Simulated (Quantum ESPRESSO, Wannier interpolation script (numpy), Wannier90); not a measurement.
# FeCo: cost and accuracy of the Hall conductivities, part 2 of 2

Aim: repeat the whole chain for FeCo with tighter settings, and see what each step buys.

Quantum ESPRESSO and Wannier90; PBE, plane waves, spinors with spin–orbit coupling; Wannier interpolation.

So far. Step 7 (Self-consistent run, Quantum ESPRESSO): The run ends ferromagnetic, in the typed pattern. Step 7 (Self-consistent run, Quantum ESPRESSO): Against the run before, the free energy moves by -247 meV an atom.

**8. Wannier90**

Level of this step: PBE plane-wave DFT on spinors with spin-orbit coupling, PseudoDojo norm-conserving fully relativistic potentials; Wannier functions (Wannier90).

Wannier90 is run for this member, with up to 200 localisation steps.

File w.win:

```
num_wann = 36
num_bands = 74
exclude_bands = 1-16
dis_win_max = 68.38
dis_froz_max = 21.41
dis_num_iter = 200
dis_conv_tol = 1e-7
dis_mix_ratio = 0.8
num_iter = 200
conv_tol = 1e-6
conv_window = 4
num_print_cycles = 50
guiding_centres = true
spinors = true
spn_formatted = true
write_u_matrices = true
begin projections
f=0.500000,0.500000,0.500000:s;p;d
f=0.000000,0.000000,0.000000:s;p;d
end projections
begin unit_cell_cart
ang
 2.85700000 0.00000000 0.00000000
 0.00000000 2.85700000 0.00000000
 0.00000000 0.00000000 2.85700000
end unit_cell_cart
begin atoms_frac
Fe 0.50000000 0.50000000 0.50000000
Co 0.00000000 0.00000000 0.00000000
end atoms_frac
mp_grid = 5 5 5
begin kpoints
 0.0000000000 0.0000000000 0.0000000000
 0.0000000000 0.0000000000 0.2000000000
 0.0000000000 0.0000000000 0.4000000000
 ... (the rest of the uniform mesh)
end kpoints
```

Launch:

```
$ OMP_NUM_THREADS=1 mpirun -n 4 wannier90.x w > wannier90.out
```

Log:

```text
[excerpt: banners, tables of k-points and intermediate centres left out]
                                    SYSTEM
                                    ------
                              Lattice Vectors (Ang)
                    a_1     2.857000   0.000000   0.000000
                    a_2     0.000000   2.857000   0.000000
                    a_3     0.000000   0.000000   2.857000
                   Unit Cell Volume:      23.32012  (Ang^3)
                        Reciprocal-Space Vectors (Ang^-1)
                    b_1     2.199225   0.000000   0.000000
[...]
 All done: wannier90 exiting
```

This step gave:

| Item | Value |
| --- | --- |
| gauge-invariant spread | 19.67 Å² |
| diagonal spread | 0.003321 Å² |
| off-diagonal spread | 4.646 Å² |
| total spread | 24.32 Å² |

**9. Interpolation on dense meshes**

The same sums are made on Wannier90's model.

File berry.in:

```
seed = w
model = wannier90
reduce_mesh = true
fermi_energy = 18.41456
temperature = 100
threads = 4
electrons = 17
moments = -0.000 -0.000 2.872  0.000 0.000 1.821
meshes = 25 25 25  60 60 60  90 90 90
outer_window = 9.12 68.38
frozen_window = 9.12 21.41
l_leaves_out = 2 5  # p shells of the metals
broadening = 0.05
plane = -0.5 -0.5 -0.0  1 0 0  0 1 0
plane_points = 61
node_window = 0.2
node_mesh = 14
```

Launch:

```
$ python berry.py berry.in
```

Log:

```text
Wannier interpolation of Berry-phase quantities

 bands 74, functions 36, k-points 125 (5 5 5), neighbours 6
 states in the outer window: 64 to 73; frozen: 20 to 24
 subspace: Omega_I = 19.6681 A^2 [...]; least singular value of the projections 2.53e-01; [...]; share on the trial orbitals 0.9804
 total spread 24.3170 A^2
   n      centre (A)                     spread (A^2)
   1    0.8458    1.4108    1.3924     0.7841
   2    1.4625    1.4324    2.0461     0.7981
   3    1.4034    1.4184    2.0243     0.7929
   4    1.4659    1.4340    0.8081     0.7997
   5    2.0182    1.4270    1.4299     0.7856
   6    0.7963    1.4284    1.4363     0.8083
[...]
sums are averaged over 16 operations of the point group (8 with time reversal)
 Fermi level of the model for 17 electrons at 100 K: 18.4161 eV (+2 meV from the typed one)
 model ready after 15 s

 anomalous Hall conductivity at the Fermi level (S/cm)
   mesh            T = 0: yz          zx          xy    |  T: yz          zx          xy       seconds   points summed
   25   25   25          0.0         0.0      -346.8  |         0.0         0.0      -308.5      12.7     15625
   60   60   60          0.0         0.0      -236.0  |         0.0         0.0      -247.0      19.4     24500
   90   90   90          0.0         0.0      -262.2  |         0.0         0.0      -278.3      54.2     68750
 mesh 25 25 25: spin Hall z:xy x:yz y:zx       1.2     547.4     681.1; orbital    1694.9    1620.8    1594.4; Nernst   0.000   0.000   0.333
 mesh 60 60 60: spin Hall z:xy x:yz y:zx     -13.9     436.7     507.6; orbital    1684.2    1651.9    1611.0; Nernst   0.000   0.000   0.159
 mesh 90 90 90: spin Hall z:xy x:yz y:zx      -9.7     495.3     595.7; orbital    1674.1    1640.0    1597.4; Nernst   0.000   0.000   0.074
 largest part removed by the averaging on the shifted mesh 25 25 25 (noise of model and mesh): ahc 13, shc 131, ohc 45

 at the Fermi level, T = 100 K: states below 17.000, density of states 1.234 /eV a cell
 anomalous Nernst conductivity yz zx xy (A/(m K)):     0.000     0.000     0.074
 plasma energies xx yy zz (eV):    6.464    6.464    6.406
 spin moment of the model (muB):    0.000    0.000    4.627
 orbital moment about the atoms (muB):   0.0000   0.0000   0.1465
 spin Hall conductivity ((hbar/e) S/cm); rows current, columns field
   x         0.0        0.0        0.0
             0.0        0.0      495.3
             0.0     -595.7        0.0
   y         0.0        0.0     -495.3
             0.0        0.0        0.0
           595.7        0.0        0.0
   z         0.0       -9.7        0.0
             9.7        0.0        0.0
             0.0        0.0        0.0
 orbital (atom-centred) Hall conductivity ((hbar/e) S/cm); rows current, columns field
   x         0.0        0.0        0.0
             0.0        0.0     1640.0
             0.0    -1597.4        0.0
   y         0.0        0.0    -1640.0
             0.0        0.0        0.0
          1597.4        0.0        0.0
   z         0.0     1674.1        0.0
         -1674.1        0.0        0.0
             0.0        0.0        0.0
[...]
curvature map on 61 x 61 points: largest |Omega| x y z (A^2)        0.5        0.9        3.0

 touching points of neighbouring bands within 0.2 eV: 10 found (9 s; the search isn't exhaustive)
    k (fractional)              lower band  E-EF (eV)  Chern number
  -0.1429   0.4387   0.0001       19      -0.003 line or unresolved
   0.0112   0.3779   0.0000       19      -0.025 line or unresolved
   0.4041  -0.0094   0.0000       19      -0.113 line or unresolved
  -0.3984   0.0094   0.0000       19      -0.095 line or unresolved
  -0.0147  -0.3626   0.0000       19       0.034 line or unresolved
   0.4383  -0.1423  -0.0001       19      -0.005 line or unresolved
  -0.0002  -0.0015   0.4375       20      -0.168 line or unresolved
   0.1491   0.4391  -0.0001       19       0.011 line or unresolved
   0.4406   0.1752   0.0003       19       0.077 line or unresolved
  -0.0097   0.3973   0.0000       19      -0.092 line or unresolved

 done after 119 s
```

Run time: 2 min. Hardware: 4 threads; peak memory 0.59 GiB; 6.8 min of CPU time.

The model could not be held against a path, so its sums are not taken as properties.

This step gave:

| Property | Result |
| --- | --- |
| least singular value of the projections | 0.2528 |

**10. The state with spin–orbit coupling, Quantum ESPRESSO**

The chain is run anew with the cutoff, the self-consistent mesh, the Wannier mesh and the top of the frozen window raised together, so their effects aren't told apart.

Starting order: parallel moments, majority spin along (0.00, 0.00, 1.00).

File scf.in:

```
&control
  calculation = 'scf', prefix = 'w', outdir = './tmp', pseudo_dir = './pseudo'
/
&system
  ibrav = 0, nat = 2, ntyp = 2
  ecutwfc = 96
  occupations = 'smearing', smearing = 'fd', degauss = 0.003675
  nbnd = 55
  noncolin = .true., lspinorb = .true.
  starting_magnetization(1) = 0.262, angle1(1) = 0.0000, angle2(1) = 0.0000
  starting_magnetization(2) = 0.176, angle1(2) = 0.0000, angle2(2) = 0.0000
/
&electrons
  conv_thr = 1e-09, mixing_beta = 0.4, mixing_mode = 'plain', electron_maxstep = 100
/
CELL_PARAMETERS angstrom
 2.85700000 0.00000000 0.00000000
 0.00000000 2.85700000 0.00000000
 0.00000000 0.00000000 2.85700000
ATOMIC_SPECIES
 Fe 1.0 Fe.upf
 Co 1.0 Co.upf
ATOMIC_POSITIONS crystal
 Fe 0.50000000 0.50000000 0.50000000
 Co 0.00000000 0.00000000 0.00000000
K_POINTS automatic
 9 9 9 0 0 0
```

Launch:

```
$ OMP_NUM_THREADS=1 mpirun -n 4 pw.x -nk 4 -in scf.in > scf.out
```

Log:

```text
[excerpt: banner, timings and solver notes left out]
[banner, memory and clock lines left out]
     bravais-lattice index     =            0
     lattice parameter (alat)  =       5.3989  a.u.
     unit-cell volume          =     157.3719 (a.u.)^3
     number of atoms/cell      =            2
     number of atomic types    =            2
     number of electrons       =        33.00
[...]
xc contribution           =     -91.65070523 Ry
     ewald contribution        =    -367.21606944 Ry
     total magnetization       =     0.00     0.00     4.61 Bohr mag/cell
     absolute magnetization    =     4.92 Bohr mag/cell
     convergence has been achieved in  12 iterations
     XML data file, charge density, pseudopotentials, collected wavefunctions
                                        0.00s GPU  (     793 calls)
                                        0.00s GPU  (     793 calls)
[key lines of the parts left out:]
!    total energy              =    -556.69220656 Ry
the Fermi energy is    18.4018 ev
```

Wall time 1.8 min (4 MPI ranks).

Numbers from this step:

```yaml
fermi_energy: 18.40 eV
magnetization: 0, 0, 4.61 μB
absolute_magnetization: 4.92 μB
```

The run ends ferromagnetic, in the typed pattern.

Against the run before, the free energy moves by -13 meV an atom.

**11. Wannier90**

Wannier90 is run for this member, with up to 200 localisation steps.

Changes to w.win since step 8:

```diff
@@ -3,4 +3,4 @@
 exclude_bands = 1-16
-dis_win_max = 68.38
-dis_froz_max = 21.41
+dis_win_max = 66.0
+dis_froz_max = 22.4
 dis_num_iter = 200
@@ -30,7 +30,7 @@
 end atoms_frac
-mp_grid = 5 5 5
+mp_grid = 6 6 6
 begin kpoints
  0.0000000000 0.0000000000 0.0000000000
- 0.0000000000 0.0000000000 0.2000000000
- 0.0000000000 0.0000000000 0.4000000000
+ 0.0000000000 0.0000000000 0.1666666667
+ 0.0000000000 0.0000000000 0.3333333333
  ... (the rest of the uniform mesh)
```

Launch:

```
$ OMP_NUM_THREADS=1 mpirun -n 4 wannier90.x w > wannier90.out
```

Log:

```text
[excerpt: banners, tables of k-points and intermediate centres left out]
                                    SYSTEM
                                    ------
                              Lattice Vectors (Ang)
                    a_1     2.857000   0.000000   0.000000
                    a_2     0.000000   2.857000   0.000000
                    a_3     0.000000   0.000000   2.857000
                   Unit Cell Volume:      23.32012  (Ang^3)
                        Reciprocal-Space Vectors (Ang^-1)
                    b_1     2.199225   0.000000   0.000000
[...]
 All done: wannier90 exiting
```

Numbers from this step:

```yaml
gauge_invariant_spread: 20.66 Å²
diagonal_spread: 0.007074 Å²
off_diagonal_spread: 5.451 Å²
total_spread: 26.12 Å²
```

**12. Sums over the zone**

The same sums are made on Wannier90's model.

File berry.in:

```
seed = w
model = wannier90
reduce_mesh = true
fermi_energy = 18.40182
temperature = 100
threads = 4
electrons = 17
moments = -0.000 -0.000 2.899  -0.000 0.000 1.839
meshes = 30 30 30  60 60 60  90 90 90
outer_window = 9.11 66.0
frozen_window = 9.11 22.4
l_leaves_out = 2 5  # p shells of the metals
broadening = 0.05
plane = -0.5 -0.5 -0.0  1 0 0  0 1 0
plane_points = 61
node_window = 0.2
node_mesh = 14
```

Launch:

```
$ python berry.py berry.in
```

Log:

```text
Wannier interpolation of Berry-phase quantities

 bands 74, functions 36, k-points 216 (6 6 6), neighbours 6
 states in the outer window: 61 to 73; frozen: 20 to 24
 subspace: Omega_I = 20.6637 A^2 [...]; least singular value of the projections 2.52e-01; [...]; share on the trial orbitals 0.9788
 total spread 26.1222 A^2
   n      centre (A)                     spread (A^2)
   1    0.8854    1.3115    1.7201     0.9484
   2    2.0348    1.5152    1.5949     0.8956
   3    1.3313    1.3685    0.8020     0.9284
   4    1.5049    1.4632    0.7802     0.9141
   5    2.0537    1.3539    1.5161     0.8818
   6    0.7842    1.4615    1.4761     0.8688
[...]
sums are averaged over 16 operations of the point group (8 with time reversal)
 Fermi level of the model for 17 electrons at 100 K: 18.4197 eV (+18 meV from the typed one)
 model ready after 19 s

 anomalous Hall conductivity at the Fermi level (S/cm)
   mesh            T = 0: yz          zx          xy    |  T: yz          zx          xy       seconds   points summed
   30   30   30          0.0         0.0      -254.5  |         0.0         0.0      -266.3      21.0     27000
   60   60   60          0.0         0.0      -285.7  |         0.0         0.0      -291.8      21.1     27216
   90   90   90          0.0         0.0      -256.9  |         0.0         0.0      -271.9      46.8     62208
 mesh 30 30 30: spin Hall z:xy x:yz y:zx       2.5     474.8     596.6; orbital    1696.5    1659.6    1614.6; Nernst   0.000   0.000   0.266
 mesh 60 60 60: spin Hall z:xy x:yz y:zx       2.1     463.0     556.6; orbital    1701.3    1670.9    1630.6; Nernst   0.000   0.000   0.267
 mesh 90 90 90: spin Hall z:xy x:yz y:zx      -5.1     526.9     643.0; orbital    1694.9    1662.3    1623.9; Nernst   0.000   0.000   0.085
 largest part removed by the averaging on the shifted mesh 30 30 30 (noise of model and mesh): ahc 12, shc 54, ohc 29

 at the Fermi level, T = 100 K: states below 17.000, density of states 1.235 /eV a cell
 anomalous Nernst conductivity yz zx xy (A/(m K)):     0.000     0.000     0.085
 plasma energies xx yy zz (eV):    6.198    6.198    6.126
 spin moment of the model (muB):    0.000    0.000    4.620
 orbital moment about the atoms (muB):   0.0000   0.0000   0.1465
 spin Hall conductivity ((hbar/e) S/cm); rows current, columns field
   x         0.0        0.0        0.0
             0.0        0.0      526.9
             0.0     -643.0        0.0
   y         0.0        0.0     -526.9
             0.0        0.0        0.0
           643.0        0.0        0.0
   z         0.0       -5.1        0.0
             5.1        0.0        0.0
             0.0        0.0        0.0
 orbital (atom-centred) Hall conductivity ((hbar/e) S/cm); rows current, columns field
   x         0.0        0.0        0.0
             0.0        0.0     1662.3
             0.0    -1623.9        0.0
   y         0.0        0.0    -1662.3
             0.0        0.0        0.0
          1623.9        0.0        0.0
   z         0.0     1694.9        0.0
         -1694.9        0.0        0.0
             0.0        0.0        0.0
[...]
curvature map on 61 x 61 points: largest |Omega| x y z (A^2)        3.3        3.3        4.0

 touching points of neighbouring bands within 0.2 eV: 14 found (12 s; the search isn't exhaustive)
    k (fractional)              lower band  E-EF (eV)  Chern number
   0.0118   0.3819   0.0007       19      -0.045 line or unresolved
   0.4191   0.0105  -0.0015       19      -0.161 line or unresolved
  -0.3592   0.0143   0.0014       19       0.041 line or unresolved
  -0.0172  -0.3545   0.0011       19       0.059 line or unresolved
  -0.0764   0.4365   0.0000       19      -0.143 line or unresolved
  -0.0029  -0.0001   0.4379       20      -0.175 line or unresolved
   0.4391  -0.1302  -0.0002       19      -0.046 line or unresolved
   0.1566   0.4405   0.0000       19       0.020 line or unresolved
   0.4391   0.1303  -0.0003       19      -0.042 line or unresolved
   0.0000  -0.4320   0.0306       20      -0.110       -1
  -0.0150   0.3685  -0.0015       19       0.005 line or unresolved
  -0.4308   0.0002  -0.0334       20      -0.097       +1
   0.4092  -0.0093   0.0020       19      -0.134 line or unresolved
   0.0002  -0.4326  -0.0287       20      -0.119       +1

 done after 129 s
```

Run time: 2.2 min. Hardware: 4 threads; peak memory 0.73 GiB; 7.1 min of CPU time.

The model could not be held against a path, so its sums are not taken as properties.

Numbers from this step:

| Item | Value |
| --- | --- |
| least singular value of the projections | 0.2516 |

**13. What came out**

| Item | Value |
| --- | --- |
| comparison | none obtained |

What this shows: Fewer than two runs gave values that stand (1115.7 eV, SCF 7×7×7, Wannier 5×5×5: the model could not be checked on a path and 1306.1 eV, SCF 9×9×9, Wannier 6×6×6: the model could not be checked on a path), so the series gives no comparison. In doubt for 979.6 eV, SCF 6×6×6, Wannier 4×4×4: the Hall value (not converged in the mesh) and the spin Hall value (not converged in the mesh; on the coarsest mesh the averaging over the point group removed a part that isn't small against it).

[Logs and program files are shortened in this print: banners, set-up blocks, solver, clock and traceback lines can be left out without a mark of their own.]

[Logs are printed without paths, hosts, clocks, repeated set-up lines and the standing remarks that a program may print on its own settings, such as how far it seeks lower states.]

[Hosts, paths, dates, database ids (printed as entryN), source tags and the programs' standing remarks are cut or masked in the printed files.]

[Where a cell is said to come from a database of computed structures, the database is the Materials Project.]

[Lattice constants of own cells that a recipe calls measured were typed without a cited source.]

[This study's Quantum ESPRESSO runs used version 7.5.]
